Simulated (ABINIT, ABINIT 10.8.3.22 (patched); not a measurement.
## How the form of the self-energy moves the gap of Diamond (Fd-3m, 2 atoms a cell)

Aim: compare treatments of exchange, screening and correlation for the gap of Diamond (Fd-3m, 2 atoms a cell).

Method: PBE and many-body steps on it, plane waves, in ABINIT 10.8.3.22 (patched build).

**Experimental background.**

- Gap 5.5 eV: band gap, experimental literature value; bulk crystal (quoted in “Fermi level pinning by defects can explain the large reported carbon 1s binding energy variations in diamond”, 2019, arxiv:1902.02958).

- Gap 5.47 eV: experimental band gap used as input; bulk crystal (quoted in “Enhanced Electron Emission Performance and Air‐Surface Stability in ScO‐Terminated Diamond for Thermionic Energy Converters”, 2024, pmc:11600692).

Most raw output is cut from this account.

### Step 1. The starting structure

The structure is cubic, space group Fd-3m (No. 227). Conventional cell: a = 3.567 Å, b = 3.567 Å, c = 3.567 Å, α = 90.00°, β = 90.00°, γ = 90.00°. Nearest to C lie 4 C at 1.54 Å.

The cell and positions come from the Crystallography Open Database and are kept as given unless a step says otherwise.

### Step 2. Empty states on the mesh, 6×6×6 mesh, 41 bands

This step: ABINIT 10.8.3.22 (patched build); DFT, PBE, plane waves, norm-conserving pseudopotentials.

The sums over transitions need many empty states on a uniform mesh; this step solves for them.

The input, run.abi:

```
acell 3*1.0 Angstrom
rprim 
  -0.000000000000 1.783370000000 1.783370000000
  1.783370000000 -0.000000000000 1.783370000000
  1.783370000000 1.783370000000 0.000000000000
ntypat 1
znucl 6
natom 2
typat 1 1
xred 
  -0.000000000000 0.000000000000 0.000000000000
  0.250000000000 0.250000000000 0.250000000000
pp_dirpath "pseudos"
pseudos "C.upf"
ecut 37
ngkpt 6 6 6
nshiftk 1
shiftk 0 0 0
kptopt 1
chksymbreak 0
iscf -2
irdden 1
istwfk *1
nband 41
nbdbuf 4
tolwfr 1e-09
nstep 60
prtvol 0
indata_prefix "in"
outdata_prefix "out"
tmpdata_prefix "tmp"
```

Started as:

```sh
$ abinit run.abi > log
```

Elapsed: 7.7 s, on 1 MPI rank of Arm Neoverse V2, shared host; peak memory 0.06 GiB.

Numbers from this step:

```yaml
gap: 4.207 eV
k_of_the_valence_top: 0, 0, 0
k_of_the_conduction_bottom: 0.3333, 0.3333, 0
least_direct_gap: 5.626 eV
k_points_computed: 16
lowest_point_of_the_top_converged_band_above_the_valence_top: 97.1202 eV
```

On this mesh the gap is 4.207 eV.

The density comes from a self-consistent run that is not shown.

### Step 3. Screening, 6×6×6 mesh, 37 bands, screening to 152.4 eV

The RPA dielectric matrix is built and inverted for each q.

This step: RPA screening on PBE, plane waves, norm-conserving pseudopotentials.

run.abi: that of step 2 with these lines changed.

```diff
@@ -20,10 +20,11 @@
 chksymbreak 0
-iscf -2
-irdden 1
 istwfk *1
-nband 41
-nbdbuf 4
-tolwfr 1e-09
-nstep 60
-prtvol 0
+occopt 1
+irdwfk 1
+optdriver 3
+nband 37
+ecuteps 5.6
+inclvkb 2
+awtr 1
+symchi 1
 indata_prefix "in"
```

Started as:

```sh
$ abinit run.abi > log
```

Run time: 15 s. Hardware: 1 MPI rank; peak memory 0.14 GiB.

Numbers from this step:

```
ε∞ with local fields, on this mesh, along the program's q direction : 5.751
the same without local fields                                       : 6.184
plasma frequency                                                    : 31.18 eV
plane waves in the screening matrix                                 : 59
```

Local fields lower ε∞ by 7 %. On a Γ-centred mesh this coarse the value itself is usually too large, while a short band sum pulls it down.

### Step 4. G0W0, Godby-Needs plasmon pole

The self-energy is evaluated for the states that the input lists, and the levels follow from it, in one-shot runs by the linearised quasiparticle equation.

This step: G0W0 on PBE, plane waves, norm-conserving pseudopotentials.

run.abi: that of step 3 with these lines changed.

```diff
@@ -23,8 +23,17 @@
 irdwfk 1
-optdriver 3
+optdriver 4
 nband 37
+gwcalctyp 0
+ecutsigx 37
+symsigma 1
+nkptgw 2
+kptgw 
+  0.0000000000 0.0000000000 0.0000000000
+  0.3333333333 0.3333333333 0.0000000000
+bdgw 
+  2 7
+  3 6
 ecuteps 5.6
-inclvkb 2
-awtr 1
-symchi 1
+irdscr 1
+ppmodel 1
 indata_prefix "in"
```

Started as:

```sh
$ abinit run.abi > log
```

The job ended after 3.4 s (1 MPI rank; peak memory 0.15 GiB).

This step gave:

```
G0W0 gap on the points computed              : 5.466 eV
starting gap on the mesh                     : 4.207 eV
k of the valence top                         : 0, 0, 0
k of the conduction bottom                   : 0.3333, 0.3333, 0
Z at the valence top                         : 0.832
Z at the conduction bottom                   : 0.842
least direct G0W0 gap on the computed points : 7.367 eV
```

The gap on the mesh goes from 4.21 eV to 5.47 eV, a correction of +1.26 eV.

### Step 5. G0W0, Hybertsen-Louie plasmon pole

run.abi: that of step 4 with these lines changed.

```diff
@@ -37,3 +37,3 @@
 irdscr 1
-ppmodel 1
+ppmodel 2
 indata_prefix "in"
```

Started as:

```sh
$ abinit run.abi > log
```

It took 3.3 s on 1 MPI rank; peak memory 0.15 GiB.

Numbers from this step:

```
G0W0 gap on the points computed              : 5.51 eV
starting gap on the mesh                     : 4.207 eV
k of the valence top                         : 0, 0, 0
k of the conduction bottom                   : 0.3333, 0.3333, 0
Z at the valence top                         : 0.852
Z at the conduction bottom                   : 0.859
least direct G0W0 gap on the computed points : 7.451 eV
```

Against G0W0 in ABINIT (6×6×6 mesh, 37 bands, screening to 152.4 eV, Godby-Needs plasmon pole), the gap moves by +0.044 eV.

### Step 6. G0W0, von der Linden-Horsch plasmon pole

run.abi: that of step 5 with these lines changed.

```diff
@@ -37,3 +37,3 @@
 irdscr 1
-ppmodel 2
+ppmodel 3
 indata_prefix "in"
```

Started as:

```sh
$ abinit run.abi > log
```

Elapsed: 2.4 s, on 1 MPI rank; peak memory 0.15 GiB.

This step gave:

```
G0W0 gap on the points computed              : 5.495 eV
starting gap on the mesh                     : 4.207 eV
k of the valence top                         : 0, 0, 0
k of the conduction bottom                   : 0.3333, 0.3333, 0
least direct G0W0 gap on the computed points : 7.445 eV
```

Against G0W0 in ABINIT (6×6×6 mesh, 37 bands, screening to 152.4 eV, Godby-Needs plasmon pole), the gap moves by +0.029 eV.

### Step 7. G0W0, Engel-Farid plasmon pole

run.abi: that of step 6 with these lines changed.

```diff
@@ -37,3 +37,3 @@
 irdscr 1
-ppmodel 3
+ppmodel 4
 indata_prefix "in"
```

Started as:

```sh
$ abinit run.abi > log
```

Elapsed: 2.5 s, on 1 MPI rank; peak memory 0.15 GiB.

Numbers from this step:

```
G0W0 gap on the points computed              : 5.537 eV
starting gap on the mesh                     : 4.207 eV
k of the valence top                         : 0, 0, 0
k of the conduction bottom                   : 0.3333, 0.3333, 0
least direct G0W0 gap on the computed points : 7.457 eV
```

Against G0W0 in ABINIT (6×6×6 mesh, 37 bands, screening to 152.4 eV, Godby-Needs plasmon pole), the gap moves by +0.071 eV.

### Step 8. One-shot SEX

This step: one-shot SEX on PBE, plane waves, norm-conserving pseudopotentials.

run.abi: that of step 7 with these lines changed.

```diff
@@ -25,3 +25,3 @@
 nband 37
-gwcalctyp 0
+gwcalctyp 6
 ecutsigx 37
@@ -37,3 +37,2 @@
 irdscr 1
-ppmodel 4
 indata_prefix "in"
```

Started as:

```sh
$ abinit run.abi > log
```

It took 1.4 s on 1 MPI rank; peak memory 0.13 GiB.

Numbers from this step:

```
quasiparticle gap on the points computed              : 4.947 eV
starting gap on the mesh                              : 4.207 eV
k of the valence top                                  : 0, 0, 0
k of the conduction bottom                            : 0.3333, 0.3333, 0
least direct quasiparticle gap on the computed points : 7.507 eV
```

Against G0W0 in ABINIT (6×6×6 mesh, 37 bands, screening to 152.4 eV, Godby-Needs plasmon pole), the gap moves by −0.519 eV.

### Step 9. One-shot COHSEX

This step: one-shot COHSEX on PBE, plane waves, norm-conserving pseudopotentials.

run.abi: that of step 8 with these lines changed.

```diff
@@ -25,3 +25,3 @@
 nband 37
-gwcalctyp 6
+gwcalctyp 7
 ecutsigx 37
```

Started as:

```sh
$ abinit run.abi > log
```

Wall time 1.5 s (1 MPI rank); peak memory 0.13 GiB.

Numbers from this step:

```yaml
quasiparticle_gap_on_the_points_computed: 6.329 eV
starting_gap_on_the_mesh: 4.207 eV
k_of_the_valence_top: 0, 0, 0
k_of_the_conduction_bottom: 0.3333, 0.3333, 0
least_direct_quasiparticle_gap_on_the_computed_points: 8.047 eV
```

Against G0W0 in ABINIT (6×6×6 mesh, 37 bands, screening to 152.4 eV, Godby-Needs plasmon pole), the gap moves by +0.863 eV.

### Step 10. One-shot Hartree-Fock

This step: one-shot Hartree-Fock on PBE, plane waves, norm-conserving pseudopotentials.

run.abi: that of step 9 with these lines changed.

```diff
@@ -24,4 +24,4 @@
 optdriver 4
-nband 37
-gwcalctyp 7
+nband 8
+gwcalctyp 5
 ecutsigx 37
@@ -35,4 +35,4 @@
   3 6
-ecuteps 5.6
-irdscr 1
+ixc_sigma 40
+fftgw 31
 indata_prefix "in"
```

Started as:

```sh
$ abinit run.abi > log
```

Wall time 1.4 s (1 MPI rank); peak memory 0.13 GiB.

Numbers from this step:

```
quasiparticle gap on the points computed              : 12.10 eV
starting gap on the mesh                              : 4.207 eV
k of the valence top                                  : 0, 0, 0
k of the conduction bottom                            : 0.3333, 0.3333, 0
least direct quasiparticle gap on the computed points : 14.19 eV
```

Against G0W0 in ABINIT (6×6×6 mesh, 37 bands, screening to 152.4 eV, Godby-Needs plasmon pole), the gap moves by +6.629 eV.

### Step 11. Screening, 6×6×6 mesh, 37 bands, screening to 152.4 eV

This step: RPA screening on PBE, plane waves, norm-conserving pseudopotentials.

run.abi: that of step 10 with these lines changed.

```diff
@@ -23,16 +23,14 @@
 irdwfk 1
-optdriver 4
-nband 8
-gwcalctyp 5
-ecutsigx 37
-symsigma 1
-nkptgw 2
-kptgw 
-  0.0000000000 0.0000000000 0.0000000000
-  0.3333333333 0.3333333333 0.0000000000
-bdgw 
-  2 7
-  3 6
-ixc_sigma 40
-fftgw 31
+optdriver 3
+nband 37
+ecuteps 5.6
+inclvkb 2
+awtr 1
+symchi 1
+gwcalctyp 2
+nfreqre 16
+freqremax 40 eV
+nfreqim 8
+spmeth 1
+nomegasf 120
 indata_prefix "in"
```

Started as:

```sh
$ abinit run.abi > log
```

It took 19 s on 1 MPI rank; peak memory 0.15 GiB.

This step gave:

```
ε∞ with local fields, on this mesh, along the program's q direction : 5.766
the same without local fields                                       : 6.201
plasma frequency                                                    : 31.18 eV
plane waves in the screening matrix                                 : 59
```

### Step 12. G0W0, contour deformation

This step: G0W0 on PBE, plane waves, norm-conserving pseudopotentials.

run.abi: that of step 11 with these lines changed.

```diff
@@ -23,14 +23,16 @@
 irdwfk 1
-optdriver 3
+optdriver 4
 nband 37
+gwcalctyp 2
+ecutsigx 37
+symsigma 1
+nkptgw 2
+kptgw 
+  0.0000000000 0.0000000000 0.0000000000
+  0.3333333333 0.3333333333 0.0000000000
+bdgw 
+  2 7
+  3 6
 ecuteps 5.6
-inclvkb 2
-awtr 1
-symchi 1
-gwcalctyp 2
-nfreqre 16
-freqremax 40 eV
-nfreqim 8
-spmeth 1
-nomegasf 120
+irdscr 1
 indata_prefix "in"
```

Started as:

```sh
$ abinit run.abi > log
```

It took 3.1 s on 1 MPI rank; peak memory 0.16 GiB.

This step gave:

```
G0W0 gap on the points computed              : 5.487 eV
starting gap on the mesh                     : 4.207 eV
k of the valence top                         : 0, 0, 0
k of the conduction bottom                   : 0.3333, 0.3333, 0
least direct G0W0 gap on the computed points : 7.378 eV
```

Against G0W0 in ABINIT (6×6×6 mesh, 37 bands, screening to 152.4 eV, Godby-Needs plasmon pole), the gap moves by +0.021 eV.

### Step 13. Screening, 6×6×6 mesh, 37 bands, screening to 152.4 eV

This step: RPA screening on PBE, plane waves, norm-conserving pseudopotentials.

run.abi: that of step 12 with these lines changed.

```diff
@@ -23,16 +23,11 @@
 irdwfk 1
-optdriver 4
+optdriver 3
 nband 37
-gwcalctyp 2
-ecutsigx 37
-symsigma 1
-nkptgw 2
-kptgw 
-  0.0000000000 0.0000000000 0.0000000000
-  0.3333333333 0.3333333333 0.0000000000
-bdgw 
-  2 7
-  3 6
 ecuteps 5.6
-irdscr 1
+inclvkb 2
+awtr 1
+symchi 1
+gwcalctyp 1
+nfreqre 0
+nfreqim 16
 indata_prefix "in"
```

Started as:

```sh
$ abinit run.abi > log
```

It took 27 s on 1 MPI rank; peak memory 0.14 GiB.

This step gave:

| Item | Value |
| --- | --- |
| ε∞ with local fields, on this mesh, along the program's q direction | 5.751 |
| the same without local fields | 6.184 |
| plasma frequency | 31.18 eV |
| plane waves in the screening matrix | 59 |

### Step 14. G0W0, analytic continuation

This step: G0W0 on PBE, plane waves, norm-conserving pseudopotentials.

run.abi: that of step 13 with these lines changed.

```diff
@@ -23,11 +23,18 @@
 irdwfk 1
-optdriver 3
+optdriver 4
 nband 37
+gwcalctyp 1
+ecutsigx 37
+symsigma 1
+nkptgw 2
+kptgw 
+  0.0000000000 0.0000000000 0.0000000000
+  0.3333333333 0.3333333333 0.0000000000
+bdgw 
+  2 7
+  3 6
 ecuteps 5.6
-inclvkb 2
-awtr 1
-symchi 1
-gwcalctyp 1
-nfreqre 0
-nfreqim 16
+irdscr 1
+nomegasi 12
+omegasimax 25 eV
 indata_prefix "in"
```

Started as:

```sh
$ abinit run.abi > log
```

Run time: 3.4 s. Hardware: 1 MPI rank; peak memory 0.16 GiB.

This step gave:

| Quantity | Value |
| --- | --- |
| G0W0 gap on the points computed | 5.476 eV |
| starting gap on the mesh | 4.207 eV |
| k of the valence top | 0, 0, 0 |
| k of the conduction bottom | 0.3333, 0.3333, 0 |
| least direct G0W0 gap on the computed points | 7.372 eV |

Against G0W0 in ABINIT (6×6×6 mesh, 37 bands, screening to 152.4 eV, Godby-Needs plasmon pole), the gap moves by +0.010 eV.

### Step 15. The runs together

Times are wall times on 1 MPI rank of Arm Neoverse V2, shared host, good to a factor of about two. A run's time includes the screening step that it read.

```tsv
run	mesh	bands	screening cutoff (eV)	DFT gap (eV)	gap on the mesh (eV)	direct (eV)	ε∞ used	time
G0W0, Godby-Needs plasmon pole	6×6×6	37	152.4	4.207	5.466	7.367	5.75	19 s
G0W0, Hybertsen-Louie plasmon pole	6×6×6	37	152.4	4.207	5.510	7.451	5.75	19 s
G0W0, von der Linden-Horsch plasmon pole	6×6×6	37	152.4	4.207	5.495	7.445	5.75	18 s
G0W0, Engel-Farid plasmon pole	6×6×6	37	152.4	4.207	5.537	7.457	5.75	18 s
one-shot SEX	6×6×6	37	152.4	4.207	4.947	7.507	5.75	17 s
one-shot COHSEX	6×6×6	37	152.4	4.207	6.329	8.047	5.75	17 s
one-shot Hartree-Fock	6×6×6	-	-	4.207	12.095	14.190	-	1.4 s
G0W0, contour deformation	6×6×6	37	152.4	4.207	5.487	7.378	5.77	23 s
G0W0, analytic continuation	6×6×6	37	152.4	4.207	5.476	7.372	5.75	30 s
```

### Step 16. What came out

```yaml
g0w0_godby_needs_plasmon_pole: 5.466 eV
g0w0_hybertsen_louie_plasmon_pole: 5.510 eV
g0w0_von_der_linden_horsch_plasmon_pole: 5.495 eV
g0w0_engel_farid_plasmon_pole: 5.537 eV
one_shot_sex: 4.947 eV
one_shot_cohsex: 6.329 eV
one_shot_hartree_fock: 12.095 eV
g0w0_contour_deformation: 5.487 eV
g0w0_analytic_continuation: 5.476 eV
known_limits: not at the basis limit; coarse k mesh
```

What this shows: G0W0, Hybertsen-Louie plasmon pole: +0.044 eV against G0W0, Godby-Needs plasmon pole. G0W0, von der Linden-Horsch plasmon pole: +0.029 eV against G0W0, Godby-Needs plasmon pole. G0W0, Engel-Farid plasmon pole: +0.071 eV against G0W0, Godby-Needs plasmon pole. One-shot SEX: −0.519 eV against G0W0, Godby-Needs plasmon pole. One-shot COHSEX: +0.863 eV against G0W0, Godby-Needs plasmon pole. One-shot Hartree-Fock: +6.629 eV against G0W0, Godby-Needs plasmon pole. G0W0, contour deformation: +0.021 eV against G0W0, Godby-Needs plasmon pole. G0W0, analytic continuation: +0.010 eV against G0W0, Godby-Needs plasmon pole. Bare exchange alone opens the gap to 12.10 eV; against G0W0, correlation takes back 6.63 eV. Static COHSEX lies above G0W0: it lacks the factor Z and overstates the Coulomb hole of the filled states. Against experiment, by G0W0, Godby-Needs plasmon pole: the gap of 5.47 eV lies −0.03 eV from the measured 5.5 eV (kind not stated, quoted 2019); the gap of 5.47 eV lies −0.004 eV from the measured 5.47 eV (kind not stated, quoted 2024). These are gaps on the mesh, at modest bands and cutoff. The calculation has static nuclei and no excitons; a measured gap holds zero-point and thermal motion, which mostly lowers it. Bands and cutoff are finite, so the gap is not at the basis limit. The miss can reach some tenths of an eV and take either sign; the mesh is an error of its own. In the G0W0 runs levels were corrected at 2 k points alone, so a gap called «on the mesh» is the least over those, and an edge elsewhere would be missed. The 6×6×6 mesh is coarse for this cell, which bears on the long-range parts of exchange and screening.

[Paths, hosts, dates, memory and timing lines, banners, echoed tables and standing remarks are left out of the program output.]

[Logs are printed without paths, hosts, clocks, repeated set-up lines and the standing remarks that a program may print on its own settings, such as how far it seeks lower states.]

[Runs of the session that timed out or met a known fault of the program may be left out.]

[Hosts, paths, dates, database ids (printed as entryN), source tags and the programs' standing remarks are cut or masked in the printed files.]

[G0W0 gaps are taken among the corrected bands and points alone; a level outside them can change the order at an edge.]

[Where the unnamed code stands beside ABINIT at settings called matched, ABINIT's density can come from a denser mesh and the files from another edition; pairs whose starting gaps differed by over 0.03 eV were left out, so agreement reads better than it is.]
